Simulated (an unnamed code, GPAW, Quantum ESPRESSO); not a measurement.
# CaS: valence-band photoemission

What would valence photoemission of CaS look like, and what sets its shape?

Program: unnamed code, Quantum ESPRESSO 7.5 and GPAW 26.7.0. Level of theory: DFT, PBE, plane-wave PAW, default files, scalar-relativistic, in the first sound run; inputs show where later runs differ. Results are calculated unless marked as measured.

Report form: the programs' logs are mostly left out.

The database entry behind the starting cell differs from later determinations by our own check (0.1 to 0.3 % short, probably kX units), so it need not match the best structure at ambient conditions.

**1. The starting structure**

The structure is cubic, space group Fm-3m (No. 225). Conventional cell: a = 5.686 Å, b = 5.686 Å, c = 5.686 Å, α = 90.00°, β = 90.00°, γ = 90.00°. Ca has 6 S at 2.84 Å nearest. Nearest to S lie 6 Ca at 2.84 Å. Farther neighbours and most contacts between anions are not listed.

**2. Self-consistent run, DOS and bands**

First the ground state, then the DOS by atom and shell, which the cross sections turn into spectra. The DOS is taken on a denser mesh than the density.

input.yaml

```yaml
crystal:
  lattice:
    - [0.0, 2.843, 2.843]
    - [2.843, 0.0, 2.843]
    - [2.843, 2.843, 0.0]
  atoms:
    - { symbol: Ca, position: [0.0, 0.0, 0.0] }
    - { symbol: S, position: [0.5, 0.5, 0.5] }
kpoints:
  mp_grid: { grid: [8, 8, 8] }
  band_path:
    path:
      - [[0.0, 0.0, 0.0], [0.5, 0.0, 0.5], [0.625, 0.25, 0.625]]
      - [[0.375, 0.375, 0.75], [0.0, 0.0, 0.0], [0.5, 0.5, 0.5], [0.5, 0.25, 0.75], [0.5, 0.0, 0.5]]
    npoints: 15
scf:
  occupations: { method: fermi_dirac, width: 0.02 }
  n_extra_bands: 8
hamiltonian:
  xc: pbe
  pseudopotentials: { kind: paw }
output:
  forces: true
  stress: true
  dos:
    projected: true
    de: 0.05
    e_range: [-28, 12]
    nscf_kmesh: { grid: [14, 14, 14] }
  fatbands: true
```

On the command line:

```console
> dft run input.yaml --threads 4 --pin off --max-ram 12288MiB --backend cpu --events-out ev --progress --plain --runs-dir out
```

Elapsed: 3 s, on 4 threads of Intel Xeon Platinum 8375C at 2.90GHz (Ice Lake), shared host; peak memory 0.53 GiB.

This step gave:

* free energy: -2723.2605 eV
* Fermi energy: 7.194 eV
* symmetry operations: 48
* pressure: 0.7954 GPa
* gap on the k-mesh: 2.352 eV
* zero of energy: valence-band maximum
* share of occupied states in no projected shell: 0.0196 of the occupied states in the window
* gap on the path: 2.352 eV
* least direct gap on the path: 3.161 eV
* valence top on path: 0 eV

The electronic bands at the labelled points (eV, zero at the valence-band maximum; v1 is the highest filled band, c1 the lowest empty one):

```tsv
point	v4	v3	v2	v1	c1	c2	c3	c4
Γ	-11.34	0.00	0.00	0.00	4.16	4.16	4.16	4.18
0.47 of the way	-10.96	-1.86	-0.49	-0.49	3.20	5.11	5.12	5.75
X	-10.71	-2.29	-0.81	-0.81	2.35	5.60	6.04	6.79
0.47 of the way	-10.68	-2.23	-1.15	-0.87	2.72	5.84	6.37	6.70
U	-10.61	-2.04	-1.88	-1.02	3.68	6.32	6.43	6.44
jump to K	-10.61	-2.04	-1.88	-1.02	3.68	6.32	6.43	6.44
0.47 of the way	-10.79	-2.21	-0.98	-0.95	4.72	5.06	5.33	6.02
Γ	-11.34	0.00	0.00	0.00	4.16	4.16	4.16	4.18
0.53 of the way	-10.91	-1.98	-0.73	-0.73	4.33	5.07	5.07	6.34
L	-10.52	-3.10	-1.16	-1.16	5.22	6.08	6.21	6.21
0.53 of the way	-10.56	-2.58	-1.53	-1.18	4.97	5.25	6.48	6.75
W	-10.59	-1.79	-1.79	-1.55	4.83	4.83	6.01	6.44
0.47 of the way	-10.64	-2.15	-1.25	-1.24	3.25	5.85	6.25	6.59
X	-10.71	-2.29	-0.81	-0.81	2.35	5.60	6.04	6.79
```

Of the projections kept (Ca s, S s, S p, not projected), the largest for each band there; the rest of the weight can lie on other orbitals:

```tsv
point	v4	v3	v2	v1	c1	c2	c3	c4
Γ	S s 0.63	S p 0.99	S p 0.99	S p 0.99	not projected 1.00	not projected 1.00	not projected 1.00	Ca s 0.63
X	S s 0.94	S p 0.96	S p 0.98	S p 0.98	not projected 1.00	not projected 1.00	Ca s 0.89	not projected 0.99
U	S s 0.98	S p 0.95	S p 0.87	S p 0.95	not projected 0.98	not projected 0.98	not projected 0.80	not projected 1.00
K	S s 0.98	S p 0.95	S p 0.87	S p 0.95	not projected 0.98	not projected 0.98	not projected 0.80	not projected 1.00
Γ	S s 0.63	S p 0.99	S p 0.99	S p 0.99	not projected 1.00	not projected 1.00	not projected 1.00	Ca s 0.63
L	S s 0.98	S p 0.74	S p 0.92	S p 0.92	not projected 1.00	not projected 0.90	not projected 0.99	not projected 0.99
```

The DOS has structure finer than the step of the table below, so its rows give means over 2 eV, whole bins alone (the curve runs from -21.8 to 8.40 eV). Peaks (eV: height): total -20.2: 39.9, -10.6: 9.74, -1.1: 7.70, 6.6: 6.40; S 3p -2.3: 3.32, -1.1: 7.18; S 3s -10.6: 9.30; Ca 4s -10.7: 0.419, -2.3: 0.372, 6.2: 0.579, 7.9: 0.244; Ca 3d* 6.2: 4.67, 6.6: 5.77, 8.1: 2.07.

* holds the states left over by the projection beside any projected weight of its own. The DOS by E, zero at the valence-band maximum; means over each step; values in states/eV/cell:

```tsv
E (eV)	total	S 3p	S 3s	Ca 4s	Ca 3d*	Ca 4p	Ca 3p
-20	3.00	0.0206	0.00778	0.00540	0	0	2.97
-18	0	0	0	0	0	0	0
-16	0	0	0	0	0	0	0
-14	0	0	0	0	0	0	0
-12	0.0720	6.0e-5	0.0495	0.0217	6.2e-5	6.1e-4	0
-10	0.928	4.0e-4	0.843	0.0695	0.00454	0.0107	0
-8	0	0	0	0	0	0	0
-6	0	0	0	0	0	0	0
-4	0.0100	0.00754	3.5e-5	0.00226	2.0e-4	1.0e-5	0
-2	2.25	2.00	0.0164	0.124	0.0980	0.0162	0
0	0.739	0.698	8.1e-4	0.00177	0.0341	0.00417	0
2	0.0655	9.8e-4	0	4.3e-5	0.0645	8.9e-6	0
4	1.06	0.0210	0.0134	0.0350	0.993	2.5e-4	0
6	3.75	0.0930	0.0486	0.312	3.29	0.00143	0
```

Sums over each group's atoms; a table of it gives point samples, which can step over narrow peaks. The DOS of the group by E, zero at the valence-band maximum; values in states/eV:

```tsv
E (eV)	S2: S 3p	S2: S 3s	Ca1: Ca 4s	Ca1: Ca 4p	Ca1: Ca 3p
-20	0.0308	0.00223	0.00237	0	0
-18	0	0	0	0	0
-16	0	0	0	0	0
-14	0	0	0	0	0
-12	0	0	0	0	0
-10	0	0	0	0	0
-8	0	0	0	0	0
-6	0	0	0	0	0
-4	0	0	0	0	0
-2	0.852	0.0203	0.0813	0.00943	0
0	0.0770	3.6e-5	5.1e-5	3.8e-4	0
2	0	0	0	0	0
4	0.0217	0.00610	0.0164	1.8e-4	0
6	0.109	0.0526	0.434	0.00140	0
8	0.115	0.00894	0.228	4.9e-4	0
```

Simulated valence spectra by photon energy, shown to 13 eV, since a deeper line would dwarf them at some energies; the 100 % can be that line's tail at the edge; this run's widths, added to any smearing of the DOS itself: Gaussian 0.1 eV, Lorentzian 0.05 eV plus 0.03 an eV of depth. Intensity against binding energy, zero at the valence-band maximum; values in % of the maximum within 13 eV:

```tsv
binding energy (eV)	21.2 eV	60 eV	1253.6 eV	1486.7 eV	9251.7 eV
-1.0	0.268	0.299	0.296	0.264	0.0871
-0.5	0.476	0.507	0.448	0.396	0.117
0.0	2.02	2.01	1.58	1.38	0.313
0.5	18.6	18.4	13.1	11.4	2.27
1.0	78.5	78.3	53.6	46.3	9.12
1.5	36.6	36.6	25.6	22.3	4.89
2.0	16.9	17.1	13.5	11.9	3.63
2.5	27.0	27.2	22.3	19.8	6.71
3.0	5.18	5.26	4.49	3.99	1.46
3.5	0.676	0.742	0.737	0.661	0.260
4.0	0.328	0.400	0.478	0.434	0.195
4.5	0.203	0.283	0.403	0.371	0.186
5.0	0.140	0.230	0.384	0.357	0.197
5.5	0.103	0.207	0.393	0.369	0.220
6.0	0.0791	0.200	0.423	0.399	0.255
6.5	0.0629	0.207	0.473	0.450	0.305
7.0	0.0512	0.227	0.551	0.528	0.380
7.5	0.0426	0.266	0.669	0.645	0.492
8.0	0.0360	0.333	0.859	0.834	0.673
8.5	0.0309	0.454	1.19	1.16	0.991
9.0	0.0267	0.703	1.84	1.81	1.63
9.5	0.0234	1.34	3.48	3.45	3.26
10.0	-	3.86	9.97	9.94	9.75
10.5	-	29.8	76.4	76.4	76.3
11.0	-	15.0	38.8	38.7	38.8
11.5	-	3.06	8.00	7.96	7.73
12.0	-	1.17	3.14	3.09	2.78
12.5	-	0.688	1.92	1.87	1.50
```

Maxima picked by a test of local sharpness, so broad peaks and shoulders can be missing; peaks within 0.45 eV of a curve's cut are left out. Valence peaks, by row:

```tsv
photon energy (eV)	binding energy (eV)	height (% of the maximum within 13 eV)	main shell	its share (%)
21.2	2.323	40.34	S 3p	90.31
21.2	1.123	100	S 3p	83.93
60	20.22	78.64	Ca 3p	98.93
60	10.62	38.95	S 3s	96.25
60	2.323	40.38	S 3p	84.9
60	1.123	100	S 3p	78.99
1254	20.22	296	Ca 3p	99.6
1254	10.62	100	S 3s	98.43
1254	2.323	32.63	S 3p	88.04
1254	1.123	67.38	S 3p	98.22
1487	20.22	266.6	Ca 3p	99.58
1487	10.62	100	S 3s	98.46
1487	2.323	28.75	S 3p	86.45
1487	1.123	58.3	S 3p	98.22
9252	20.22	71.43	Ca 3p	98.89
9252	10.62	100	S 3s	98.45
9252	2.323	8.994	S 3p	52.61
9252	1.123	11.47	S 3p	95.02
```

The intensity has structure finer than the step of the table below, so its rows give means over 1 eV, whole bins alone (the curve runs from -21.8 to 1.40 eV). Peaks (eV: height): S K-beta -1.1: 99.9; S L2,3 -10.6: 97.8.

Shapes are the site's partial DOS without matrix elements, which overweights lines from ligand s bands. The intensity by emission energy less the core level's binding energy, zero at the valence-band maximum; means over each step; values in % of the unpolarised maximum:

```tsv
emission energy less the core level's binding energy (eV)	S K-beta	S L2,3
-21	0.415	0.215
-20	0.698	0.436
-19	0.243	0.119
-18	0.134	0.105
-17	0.114	0.128
-16	0.115	0.176
-15	0.125	0.264
-14	0.141	0.451
-13	0.164	0.952
-12	0.197	3.50
-11	0.251	49.6
-10	0.301	20.4
-9	0.378	1.89
-8	0.505	0.695
-7	0.714	0.362
-6	1.09	0.224
-5	1.92	0.154
-4	4.50	0.119
-3	22.4	0.374
-2	55.6	1.03
-1	82.4	0.287
0	21.1	0.0624
```

Sums over each group's atoms; left-over states aren't shared out by site. Site centres, by row:

```tsv
group	element	shell	occupied states	centre of occupied part (eV)	centre up to the window's top (eV)
Ca1	Ca	4s	0.4499	-6.215	2.458
Ca1	Ca	3p	5.931	-20.23	-20.23
Ca1	Ca	4p	0.06341	-4.826	-4.154
S2	S	3s	1.835	-10.6	-9.439
S2	S	3p	5.445	-1.591	-1.117
```

Broadened DOS, unweighted empty DOS against E, zero at the valence-band maximum; read off at these points:

```tsv
E (eV)	broadened DOS, unweighted empty DOS (states/eV/cell)
-0.95	0
-0.65	0
-0.35	0
-0.05	0
0.25	0
0.55	0
0.85	0
1.15	0
1.45	0
1.75	9.6e-5
2.05	0.00511
2.35	0.0572
2.65	0.192
2.95	0.340
3.25	0.483
3.65	0.719
3.95	0.998
4.25	1.28
4.55	1.50
4.85	1.78
5.15	2.00
5.45	2.66
5.75	3.60
6.05	4.56
6.35	5.08
6.65	4.64
6.95	2.79
7.25	1.49
7.55	1.13
7.85	1.47
```

The spectra weight each projected shell by its atomic cross section (Dirac–Hartree–Slater) and angular factor, for unpolarised light with the analyser at 54.7° from the beam. Broadening, on top of any smearing of the DOS itself: a Gaussian of 0.1 eV and a Lorentzian of 0.05 eV plus 0.03 times the binding energy (full widths), Fermi edge at 77 K. Curves are cut 10 eV under the photon energy, above any shell that the free atom's threshold puts out of reach, or at the lower edge of the window: 9.6 eV at 21.2 eV, 21.8 eV at 60 eV, 21.8 eV at 1253.6 eV, 21.8 eV at 1486.7 eV and 21.8 eV at 9251.7 eV. A star in tables and legends marks shells that hold the states left over by the projection (2.0 % of the filled ones), a stand-in for orbitals that the files don't project on. Dipole terms alone, which is rough above 3 keV; no background, satellites or final-state effects.

How the area divides among the shells (%):

```tsv
shell	21.2 eV	60 eV	1253.6 eV	1486.7 eV	9251.7 eV
Ca 4s	0.3	0.6	0.7	0.8	2.4
Ca 3p	0.0	39.2	68.1	67.2	45.2
S 3s	0.0	13.7	16.4	18.0	45.6
S 3p	86.7	38.3	14.7	13.9	6.7
Ca 3d*	12.9	8.1	0.1	0.1	0.0
```

At this level the gap is 2.35 eV on the path.

**3. With PBEsol**

This step: DFT, PBEsol, plane-wave PAW, default files, scalar-relativistic (unnamed code).

The run is repeated with PBEsol on the same cell, to see how much the levels hang on the functional.

Edit input.yaml of step 2 so:

```diff
@@ -19,3 +19,3 @@
 hamiltonian:
-  xc: pbe
+  xc: pbesol
   pseudopotentials: { kind: paw }
```

Elapsed: 1.2 s, on 4 threads; peak memory 0.53 GiB.

Numbers from this step:

| Item | Value |
| --- | --- |
| free energy | -2683.0472 eV |
| Fermi energy | 7.049 eV |
| pressure | -1.630 GPa |
| gap on the k-mesh | 2.228 eV |
| share of occupied states in no projected shell | 0.0203 of the occupied states in the window |
| gap on the path | 2.228 eV |
| least direct gap on the path | 3.052 eV |

Electronic bands along the path, in eV, zero at the valence-band maximum; v1 is the highest filled band, c1 the lowest empty one:

```tsv
point	v4	v3	v2	v1	c1	c2	c3	c4
Γ	-11.34	0.00	0.00	0.00	4.00	4.09	4.09	4.09
0.47 of the way	-10.95	-1.91	-0.51	-0.51	3.09	5.00	5.07	5.71
X	-10.70	-2.33	-0.82	-0.82	2.23	5.58	5.90	6.78
0.47 of the way	-10.67	-2.28	-1.17	-0.89	2.60	5.82	6.24	6.68
U	-10.59	-2.09	-1.92	-1.04	3.58	6.28	6.39	6.42
jump to K	-10.59	-2.09	-1.92	-1.04	3.58	6.28	6.39	6.42
0.47 of the way	-10.78	-2.26	-1.01	-0.97	4.64	5.00	5.26	5.97
Γ	-11.34	0.00	0.00	0.00	4.00	4.09	4.09	4.09
0.53 of the way	-10.90	-2.02	-0.74	-0.74	4.21	5.01	5.01	6.31
L	-10.50	-3.17	-1.18	-1.18	5.05	6.03	6.18	6.18
0.53 of the way	-10.54	-2.64	-1.57	-1.20	4.88	5.17	6.46	6.71
W	-10.58	-1.83	-1.83	-1.58	4.75	4.75	5.94	6.42
0.47 of the way	-10.63	-2.19	-1.27	-1.27	3.15	5.80	6.22	6.56
X	-10.70	-2.33	-0.82	-0.82	2.23	5.58	5.90	6.78
```

Of the projections kept (Ca s, S s, S p, not projected), the largest for each band there; the rest of the weight can lie on other orbitals:

```tsv
point	v4	v3	v2	v1	c1	c2	c3	c4
Γ	S s 0.62	S p 0.99	S p 0.99	S p 0.99	Ca s 0.62	not projected 1.00	not projected 1.00	not projected 1.00
X	S s 0.94	S p 0.95	S p 0.97	S p 0.97	not projected 1.00	not projected 1.00	Ca s 0.89	not projected 0.99
U	S s 0.98	S p 0.94	S p 0.86	S p 0.95	not projected 0.97	not projected 0.98	not projected 0.77	not projected 1.00
K	S s 0.98	S p 0.94	S p 0.86	S p 0.95	not projected 0.97	not projected 0.98	not projected 0.77	not projected 1.00
Γ	S s 0.62	S p 0.99	S p 0.99	S p 0.99	Ca s 0.62	not projected 1.00	not projected 1.00	not projected 1.00
L	S s 0.98	S p 0.73	S p 0.92	S p 0.92	not projected 1.00	not projected 0.89	not projected 0.99	not projected 0.99
```

Side by side:

```tsv
quantity	this run	base run	difference
gap on the path (eV)	2.228	2.3518	-0.124
least direct gap on the path (eV)	3.0523	3.161	-0.109
gap on the k-mesh (eV)	2.2280	2.3518	-0.124
```

The two runs differ clearly in the gap on the k-mesh: 2.23 eV against 2.35 eV.

At this level the gap is 2.23 eV on the path.

**4. With LDA**

This step: DFT, LDA, plane-wave PAW, default files, scalar-relativistic (unnamed code).

The run is repeated with LDA on the same cell, to see how much the levels hang on the functional.

Edit input.yaml of step 3 so:

```diff
@@ -19,3 +19,3 @@
 hamiltonian:
-  xc: pbesol
+  xc: lda
   pseudopotentials: { kind: paw }
```

Wall time 1.2 s (4 threads); peak memory 0.52 GiB; 3.8 s of CPU time.

This step gave:

```
free energy                                    : -2646.6637 eV
Fermi energy                                   : 6.859 eV
pressure                                       : -3.841 GPa
gap on the k-mesh                              : 2.140 eV
share of occupied states in no projected shell : 0.0209 of the occupied states in the window
gap on the path                                : 2.140 eV
least direct gap on the path                   : 2.965 eV
```

The electronic bands at the labelled points (eV, zero at the valence-band maximum; v1 is the highest filled band, c1 the lowest empty one):

```tsv
point	v4	v3	v2	v1	c1	c2	c3	c4
Γ	-11.32	0.00	0.00	0.00	3.90	3.96	3.96	3.96
0.47 of the way	-10.93	-1.92	-0.51	-0.51	2.99	4.89	4.96	5.57
X	-10.68	-2.33	-0.82	-0.82	2.14	5.47	5.78	6.64
0.47 of the way	-10.65	-2.28	-1.18	-0.89	2.51	5.70	6.11	6.53
U	-10.57	-2.09	-1.93	-1.05	3.48	6.15	6.27	6.27
jump to K	-10.57	-2.09	-1.93	-1.05	3.48	6.15	6.27	6.27
0.47 of the way	-10.75	-2.28	-1.02	-0.98	4.55	4.86	5.15	5.84
Γ	-11.32	0.00	0.00	0.00	3.90	3.96	3.96	3.96
0.53 of the way	-10.88	-2.04	-0.76	-0.76	4.12	4.88	4.88	6.21
L	-10.48	-3.19	-1.20	-1.20	5.02	5.90	6.03	6.03
0.53 of the way	-10.52	-2.65	-1.58	-1.21	4.78	5.06	6.31	6.59
W	-10.55	-1.83	-1.83	-1.60	4.65	4.65	5.82	6.30
0.47 of the way	-10.61	-2.19	-1.28	-1.28	3.06	5.68	6.08	6.44
X	-10.68	-2.33	-0.82	-0.82	2.14	5.47	5.78	6.64
```

Of the projections kept (Ca s, S s, S p, not projected), the largest for each band there; the rest of the weight can lie on other orbitals:

```tsv
point	v4	v3	v2	v1	c1	c2	c3	c4
Γ	S s 0.62	S p 0.99	S p 0.99	S p 0.99	Ca s 0.62	not projected 1.00	not projected 1.00	not projected 1.00
X	S s 0.94	S p 0.95	S p 0.97	S p 0.97	not projected 1.00	not projected 1.00	Ca s 0.89	not projected 1.00
U	S s 0.98	S p 0.94	S p 0.86	S p 0.95	not projected 0.97	not projected 0.98	not projected 0.77	not projected 1.00
K	S s 0.98	S p 0.94	S p 0.86	S p 0.95	not projected 0.97	not projected 0.98	not projected 0.77	not projected 1.00
Γ	S s 0.62	S p 0.99	S p 0.99	S p 0.99	Ca s 0.62	not projected 1.00	not projected 1.00	not projected 1.00
L	S s 0.98	S p 0.73	S p 0.92	S p 0.92	not projected 1.00	not projected 0.89	not projected 0.99	not projected 0.99
```

Simulated valence spectra by photon energy, shown to 13 eV, since a deeper line would dwarf them at some energies; the 100 % can be that line's tail at the edge; this run's widths, added to any smearing of the DOS itself: Gaussian 0.45 eV, Lorentzian 0.2 eV plus 0.03 an eV of depth. Intensity against binding energy, zero at the valence-band maximum; values in % of the maximum within 13 eV:

```tsv
binding energy (eV)	21.2 eV	40.8 eV	1486.7 eV	2984.3 eV	8047.8 eV
-1.0	1.24	1.37	0.691	0.378	0.190
-0.5	2.33	2.39	1.15	0.601	0.273
0.0	8.50	7.70	3.71	1.79	0.676
0.5	35.2	33.0	14.5	6.83	2.36
1.0	93.8	92.8	38.0	17.8	6.07
1.5	68.7	68.8	28.6	13.8	5.28
2.0	38.9	36.5	18.4	9.88	5.07
2.5	42.5	38.4	21.5	12.3	7.16
3.0	15.5	14.4	8.21	4.86	3.01
3.5	3.55	3.63	2.10	1.27	0.797
4.0	1.48	1.79	1.09	0.698	0.463
4.5	0.890	1.30	0.855	0.581	0.412
5.0	0.608	1.10	0.781	0.563	0.423
5.5	0.446	1.02	0.781	0.592	0.467
6.0	0.343	1.02	0.833	0.659	0.542
6.5	0.272	1.09	0.934	0.767	0.654
7.0	0.222	1.22	1.10	0.934	0.821
7.5	0.184	1.45	1.36	1.19	1.08
8.0	0.156	1.84	1.79	1.62	1.50
8.5	0.134	2.55	2.55	2.38	2.25
9.0	0.116	4.03	4.14	3.96	3.83
9.5	-	8.02	8.41	8.23	8.09
10.0	-	25.8	27.4	27.3	27.2
10.5	-	87.4	93.5	93.4	93.4
11.0	-	57.0	60.8	60.7	60.7
11.5	-	16.2	17.1	16.8	16.7
12.0	-	6.36	6.55	6.25	6.03
12.5	-	3.78	3.77	3.42	3.16
```

Spectra as before, but with a recipe of its own (widths, and in some runs the light), which changes peak heights and what is resolved: Gaussian 0.45 eV, Lorentzian 0.2 eV plus 0.03 times the binding energy, linear light, analyser at 0°, Fermi edge at 300 K; some photon energies differ too.

Side by side:

```tsv
quantity	this run	base run	difference
gap on the path (eV)	2.1403	2.3518	-0.212
least direct gap on the path (eV)	2.965	3.161	-0.196
gap on the k-mesh (eV)	2.1403	2.3518	-0.212
```

The two runs differ clearly in the gap on the k-mesh: 2.14 eV against 2.35 eV.

At this level the gap is 2.14 eV on the path.

**5. A coarser DOS mesh**

This step: DFT, PBE, plane-wave PAW, default files, scalar-relativistic (unnamed code).

A coarser mesh is cheaper; this run shows what it does to the DOS.

input.yaml, the sections that differ from step 4:

```yaml
kpoints:
  mp_grid: { grid: [8, 8, 8] }
hamiltonian:
  xc: pbe
  pseudopotentials: { kind: paw }
output:
  forces: true
  stress: true
  dos:
    projected: true
    de: 0.05
    e_range: [-28, 12]
    nscf_kmesh: { grid: [4, 4, 4] }
# crystal, scf: as in step 4
```

Elapsed: 0.48 s, on 4 threads; peak memory 0.53 GiB.

This step gave:

```
free energy                                    : -2723.2605 eV
Fermi energy                                   : 7.194 eV
pressure                                       : 0.7954 GPa
gap on the k-mesh                              : 2.352 eV
share of occupied states in no projected shell : 0.0193 of the occupied states in the window
```

The DOS has structure finer than the step of the table below, so its rows give means over 1 eV, whole bins alone (the curve runs from -21.8 to 8.40 eV). Peaks (eV: height): total -20.2: 40.7, -10.6: 10.8, -1.1: 6.56, 6.2: 8.42; S 3p -2.4: 3.37, -1.1: 6.13; S 3s -10.6: 10.2; Ca 4s -10.6: 0.443, -2.4: 0.526, 6.1: 0.842, 7.8: 0.741; Ca 3d* 6.2: 7.38, 6.8: 5.02.

* holds the states left over by the projection beside any projected weight of its own. Table of DOS by E, zero at the valence-band maximum; means over each step; values in states/eV/cell:

```tsv
E (eV)	total	S 3p	S 3s	Ca 4s	Ca 3d*	Ca 4p	Ca 3p
-21	0	0	0	0	0	0	0
-20	6.00	0.0412	0.0156	0.0108	0	0	5.93
-19	0	0	0	0	0	0	0
-18	0	0	0	0	0	0	0
-17	0	0	0	0	0	0	0
-16	0	0	0	0	0	0	0
-15	0	0	0	0	0	0	0
-14	0	0	0	0	0	0	0
-13	0	0	0	0	0	0	0
-12	0	0	0	0	0	0	0
-11	1.99	9.1e-4	1.78	0.182	0.00911	0.0224	0
-10	0.00855	0	0.00815	2.4e-4	4.6e-5	1.2e-4	0
-9	0	0	0	0	0	0	0
-8	0	0	0	0	0	0	0
-7	0	0	0	0	0	0	0
-6	0	0	0	0	0	0	0
-5	0	0	0	0	0	0	0
-4	0	0	0	0	0	0	0
-3	0.322	0.254	0.00330	0.0557	0.00742	0.00153	0
-2	1.97	1.68	0.0286	0.178	0.0645	0.0182	0
-1	3.57	3.34	0.00183	0.0209	0.185	0.0205	0
0	0.136	0.131	2.4e-5	5.6e-5	0.00444	6.3e-4	0
1	0	0	0	0	0	0	0
2	5.5e-4	0	0	0	5.5e-4	0	0
3	0.194	0.00175	2.2e-4	8.5e-4	0.191	1.0e-5	0
4	1.28	0.0237	0.0131	0.0335	1.21	3.2e-4	0
5	1.61	0.0282	0.0272	0.0831	1.47	4.3e-4	0
6	5.01	0.116	0.0487	0.362	4.48	0.00132	0
7	2.29	0.0717	0.0349	0.197	1.98	0.00127	0
```

Simulated valence spectra by photon energy, shown to 13 eV, since a deeper line would dwarf them at some energies; the 100 % can be that line's tail at the edge; this run's widths, added to any smearing of the DOS itself: Gaussian 0.35 eV, Lorentzian 0.2 eV plus 0.03 an eV of depth. The intensity by binding energy, zero at the valence-band maximum; values in % of the maximum within 13 eV:

```tsv
binding energy (eV)	21.2 eV	100 eV	1486.7 eV	2150 eV	9251.7 eV
-1	1.14	1.25	0.836	0.636	0.240
0	5.86	6.03	3.56	2.62	0.794
1	96.8	96.8	54.0	39.2	10.7
2	37.4	38.9	24.5	18.6	7.48
3	8.04	8.54	5.67	4.38	1.93
4	1.17	1.41	1.13	0.910	0.461
5	0.524	0.790	0.825	0.695	0.424
6	0.302	0.636	0.850	0.748	0.525
7	0.198	0.654	1.08	0.982	0.770
8	0.140	0.857	1.67	1.58	1.36
9	0.105	1.62	3.63	3.52	3.29
10	-	8.06	19.9	19.8	19.5
11	-	24.5	61.5	61.4	61.4
12	-	2.68	6.19	6.02	5.63
```

Spectra as before, but with a recipe of its own (widths, and in some runs the light), which changes peak heights and what is resolved: Gaussian 0.35 eV, Lorentzian 0.2 eV plus 0.03 times the binding energy, unpolarised light, analyser at 54.7°, Fermi edge at 300 K; some photon energies differ too.

(Continued in part 2 of 2.)

[Logs are printed without paths, hosts, clocks, repeated set-up lines and the standing remarks that a program may print on its own settings, such as how far it seeks lower states.]

[Hosts, paths, dates, database ids (printed as entryN), source tags and the programs' standing remarks are cut or masked in the printed files.]

[Maps of the electrostatic potential energy from the unnamed code leave out the sawtooth potential of an applied field or a dipole correction, so their vacuum need not be flat; work functions include it.]

[Peak lists hold at most the 14 tallest peaks of each spectrum; further lines can be left out.]
